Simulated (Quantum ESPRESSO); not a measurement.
# TaS2 (P6_3/mmc): functionals and potentials for phonons, part 3 of 4

Aim: how far do the phonons of TaS2 (P6_3/mmc) hang on the functional and the potentials?

Quantum ESPRESSO 7.5; DFT LDA, scalar-relativistic, plane waves, PseudoDojo norm-conserving pseudopotentials.

So far. Step 5 (Linear response at Γ): The acoustic modes at Γ come out as far as 0.5 cm⁻¹ from zero, where they should vanish, a small numerical error. Step 6 (Zone-centre analysis): The rule moves no optical mode by more than 0.1 cm⁻¹.

**8. Self-consistent run for the response, PBE, PseudoDojo NC**

Level of this step: DFT PBE, scalar-relativistic, plane waves, PseudoDojo norm-conserving pseudopotentials (Quantum ESPRESSO).

The input, scf.in:

```
&CONTROL
  calculation = 'scf'
  prefix      = 'x'
  outdir      = './tmp'
  pseudo_dir  = './pseudo'
  tprnfor     = .true.
  tstress     = .true.
/
&SYSTEM
  ibrav       = 4
  celldm(1)   = 6.31166372
  celldm(3)   = 4.11234032
  nat         = 6
  ntyp        = 2
  ecutwfc     = 58.0
  occupations = 'smearing'
  smearing    = 'mv'
  degauss     = 0.02
/
&ELECTRONS
  conv_thr         = 1.0d-12
  mixing_beta      = 0.7
  electron_maxstep = 100
/
ATOMIC_SPECIES
 Ta    180.9479  Ta.upf
 S      32.0600  S.upf
ATOMIC_POSITIONS crystal
 Ta     0.000000000   0.000000000   0.250000000
 Ta     0.000000000   0.000000000   0.750000000
 S      0.333333333   0.666666667   0.136184972
 S      0.666666667   0.333333333   0.636184972
 S      0.333333333   0.666666667   0.363815028
 S      0.666666667   0.333333333   0.863815028
K_POINTS automatic
 12 12 4 0 0 0
```

Launch:

```
> OMP_NUM_THREADS=1 mpirun -n 8 pw.x -nk 8 -in scf.in > scf.out
```

What it wrote:

```text
[banners, grids, parts of the stress and lines that vanish by symmetry left out]
[banner, memory and clock lines left out]
Program PWSCF v.7.5

[...]
kinetic-energy cutoff     =      58.0000  Ry
     charge density cutoff     =     232.0000  Ry
     scf convergence threshold =      1.0E-12
[...]
Exchange-correlation= PBE
                           (   1   4   3   4   0   0   0)
[...]
24 Sym. Ops., with inversion, found (12 have fractional translation)
[...]
number of k points=    57  Marzari-Vanderbilt smearing, width (Ry)=  0.0200
[...]
c_bands:  1 eigenvalues not converged
     c_bands:  1 eigenvalues not converged
[...]
c_bands:  1 eigenvalues not converged
     c_bands:  4 eigenvalues not converged
     c_bands:  2 eigenvalues not converged
[...]
c_bands:  2 eigenvalues not converged
[...]
End of self-consistent calculation
[...]
the Fermi energy is     7.6878 ev
!    total energy              =    -348.91102280 Ry
[...]
convergence has been achieved in  18 iterations
[...]
atom    1 type  1   force =    -0.00000000   -0.00000000    0.00000000
     atom    2 type  1   force =     0.00000000    0.00000000    0.00000000
     atom    3 type  2   force =     0.00000000    0.00000000    0.00000675
     atom    4 type  2   force =     0.00000000    0.00000000    0.00000675
     atom    5 type  2   force =     0.00000000    0.00000000   -0.00000675
     atom    6 type  2   force =     0.00000000   -0.00000000   -0.00000675
     Total force =     0.000013     Total SCF correction =     0.000001
[...]
total   stress  (Ry/bohr**3)                   (kbar)     P=        0.17
[...]
XML data file, charge density, pseudopotentials, collected wavefunctions
```

Wall time 43 s (8 MPI ranks of Arm Neoverse V2, shared host).

**9. Linear response at Γ, PBE, PseudoDojo NC**

It starts from a fresh copy of the ground state of step 8.

The input, ph.in:

```
phonons
&INPUTPH
  prefix       = 'x'
  outdir       = './tmp'
  fildyn       = 'g.dyn'
  tr2_ph       = 1.0d-18
  alpha_mix(1) = 0.4
  nmix_ph      = 8
/
0.000000000000 0.000000000000 0.000000000000
```

Launch:

```
> OMP_NUM_THREADS=1 mpirun -n 8 ph.x -nk 8 -in ph.in > ph.out
```

What it wrote:

```text
[banners, grids, parts of the stress and lines that vanish by symmetry left out]
[banner, memory and clock lines left out]
Program PHONON v.7.5

[...]
Exchange-correlation= PBE
                           (   1   4   3   4   0   0   0)
[...]
kinetic-energy cut-off    =      58.0000  Ry
     charge density cut-off    =     232.0000  Ry
     convergence threshold     =      1.0E-18
[...]
Exchange-correlation= PBE
                           (   1   4   3   4   0   0   0)
[...]
q = (   0.0000000   0.0000000   0.0000000 )
     25 Sym.Ops. (with q -> -q+G )
     G cutoff =  234.1078  (  53549 G-vectors)     FFT grid: ( 32, 32,128)
     number of k points=    57  Marzari-Vanderbilt smearing, width (Ry)=  0.0200
[...]
Mode symmetry, D_6h(6/mmm) point group:
[...]
Representation #   1 mode #   1
[...]
End of self-consistent calculation
     Convergence has been achieved
     Representation #   2 mode #   2
[...]
freq (   11) =       8.142017 [THz] =     271.588466 [cm-1]
     freq (   12) =       8.142017 [THz] =     271.588466 [cm-1]
     freq (   13) =       8.151385 [THz] =     271.900953 [cm-1]
     freq (   14) =       8.151385 [THz] =     271.900953 [cm-1]
     freq (   15) =      10.501577 [THz] =     350.294900 [cm-1]
     freq (   16) =      10.766374 [THz] =     359.127569 [cm-1]
     freq (   17) =      11.472952 [THz] =     382.696472 [cm-1]
     freq (   18) =      11.512538 [THz] =     384.016926 [cm-1]
[...]
Mode symmetry, D_6h(6/mmm) point group:
     freq (   1-   2) =         -0.8  [cm-1]   --> E_1u            I
     freq (   3-   3) =         -0.3  [cm-1]   --> A_2u            I
     freq (   4-   5) =          5.9  [cm-1]   --> E_2g            R
     freq (   6-   6) =         12.5  [cm-1]   --> B_1g
     freq (   7-   8) =        215.9  [cm-1]   --> E_1g            R
     freq (   9-  10) =        216.8  [cm-1]   --> E_2u
     freq (  11-  12) =        271.6  [cm-1]   --> E_2g            R
     freq (  13-  14) =        271.9  [cm-1]   --> E_1u            I
     freq (  15-  15) =        350.3  [cm-1]   --> A_2u            I
     freq (  16-  16) =        359.1  [cm-1]   --> B_1g
     freq (  17-  17) =        382.7  [cm-1]   --> B_2u
     freq (  18-  18) =        384.0  [cm-1]   --> A_1g            R
```

Elapsed: 18 min, on 8 MPI ranks.

Numbers from this step:

| Property | Result |
| --- | --- |
| largest acoustic frequency at the zone centre before the sum rule | -0.78 cm⁻¹ |
| highest optical zone-centre mode (no LO-TO term) | 384.0 cm⁻¹ |
| lowest optical zone-centre mode | 5.89 cm⁻¹ |

The acoustic modes at Γ come out as far as 0.8 cm⁻¹ from zero, where they should vanish, a small numerical error.

**10. Zone-centre analysis, PBE, PseudoDojo NC**

The input, dynmat.in:

```
&INPUT
  fildyn = 'g.dyn'
  asr    = 'crystal'
  fileig = 'dynmat.eig'
/
```

Launch:

```
> dynmat.x -in dynmat.in > dynmat.out
```

What it wrote:

```text
[banners, grids, parts of the stress and lines that vanish by symmetry left out]
[banner, memory and clock lines left out]
Program DYNMAT v.7.5

     Reading Dynamical Matrix from file g.dyn
     ...Force constants read
     ...epsilon and Z* not read (not found on file)
     Acoustic Sum Rule: || Z*(ASR) - Z*(orig)|| =    0.000000E+00
     Acoustic Sum Rule: ||dyn(ASR) - dyn(orig)||=    1.497652E-05
     A direction for q was not specified:TO-LO splitting will be absent

     Polarizability (A^3 units)
     multiply by 1.000000 for Clausius-Mossotti correction
         0.000000    0.000000    0.000000
         0.000000    0.000000    0.000000
         0.000000    0.000000    0.000000

     IR activities are in (D/A)^2/amu units

# mode   [cm-1]    [THz]      IR
    1     -0.00   -0.0000    0.0000
    2     -0.00   -0.0000    0.0000
[...]
17    382.70   11.4730    0.0000
   18    384.02   11.5125    0.0000

[end of the log left out, with the tail of the file of modes that dynmat.x writes under the same name]
```

Elapsed: 0.47 s, on 1 thread.

Unit eigenvectors of the mass-weighted matrix after the sum rule; no LO-TO term. The modes at Γ (shares of kinetic energy by element, %):

```
mode  frequency (cm⁻¹)  Ta %  S %
   1               0.0    74   26
   2               0.0    74   26
   3               0.0    74   26
   4               5.9    74   26
   5               5.9    74   26
   6              12.5    74   26
   7             215.9     0  100
   8             215.9     0  100
   9             216.8     0  100
  10             216.8     0  100
  11             271.6    26   74
  12             271.6    26   74
  13             271.9    26   74
  14             271.9    26   74
  15             350.3    26   74
  16             359.1    26   74
  17             382.7     0  100
  18             384.0     0  100
```

Displacements in mode 6 (12.5 cm⁻¹), the largest set to 1:
```
Ta1  0.00  0.00  1.00
Ta2  0.00  0.00 -1.00
S3   0.00  0.00  0.99
S4   0.00  0.00 -0.99
S5   0.00  0.00  0.99
S6   0.00  0.00 -0.99
```

Displacements in mode 14 (271.9 cm⁻¹), the largest set to 1:
```
Ta1 -0.35  0.19  0.00
Ta2 -0.35  0.19  0.00
S3   1.00 -0.52  0.00
S4   1.00 -0.52  0.00
S5   1.00 -0.52  0.00
S6   1.00 -0.52  0.00
```

With PBE and PseudoDojo NC the highest optical mode lies at 384 cm⁻¹, -3.8 % from the first level, in a cell 24.3 % larger.

(Continued in part 4 of 4.)

[Host names and launcher messages were left out of these logs when they were recorded.]

[Logs are printed without paths, hosts, clocks, repeated set-up lines and the standing remarks that a program may print on its own settings, such as how far it seeks lower states.]

[Hosts, paths, dates, database ids (printed as entryN), source tags and the programs' standing remarks are cut or masked in the printed files.]
